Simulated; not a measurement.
## Cd (hcp) as a reference phase

It takes space group P6_3/mmc (No. 194, hexagonal). Conventional cell: a = 2.962 Å, b = 2.962 Å, c = 5.801 Å, α = 90.00°, β = 90.00°, γ = 120.00°. Nearest to Cd lie 6 Cd at 2.96 Å.

```xyz
2
Lattice="2.9617 0.0000 0.0000 -1.4808 2.5649 0.0000 0.0000 0.0000 5.8013" Properties=species:S:1:pos:R:3 pbc="T T T"
Cd    0.0000    1.7099    1.4503
Cd    1.4808    0.8550    4.3510
```

```
method                           : plane-wave PAW DFT, r2SCAN; relaxation of a reference phase for chemical potentials; PAW set soft_1
program                          : unnamed code
settings                         : cutoff 500 eV, 15×15×7 k-mesh, smearing width 0.05 eV, PAW set soft 1
cost                             : 1 run, 37 s in all on 2 threads of Arm Neoverse V2, shared host (the runs of this entry)
volume per atom, start and end   : 21.59 and 22.03 Å³
cell vectors at the end, lengths : 2.962, 2.962, 5.801 Å
```

The cell grew by 2.1 % in volume. The energy per atom is on the program's own zero and has a meaning only in differences between runs alike.

[Logs are printed without paths, hosts, clocks, repeated set-up lines and the standing remarks that a program may print on its own settings, such as how far it seeks lower states.]

[Hosts, paths, dates, database ids (printed as entryN), source tags and the programs' standing remarks are cut or masked in the printed files.]
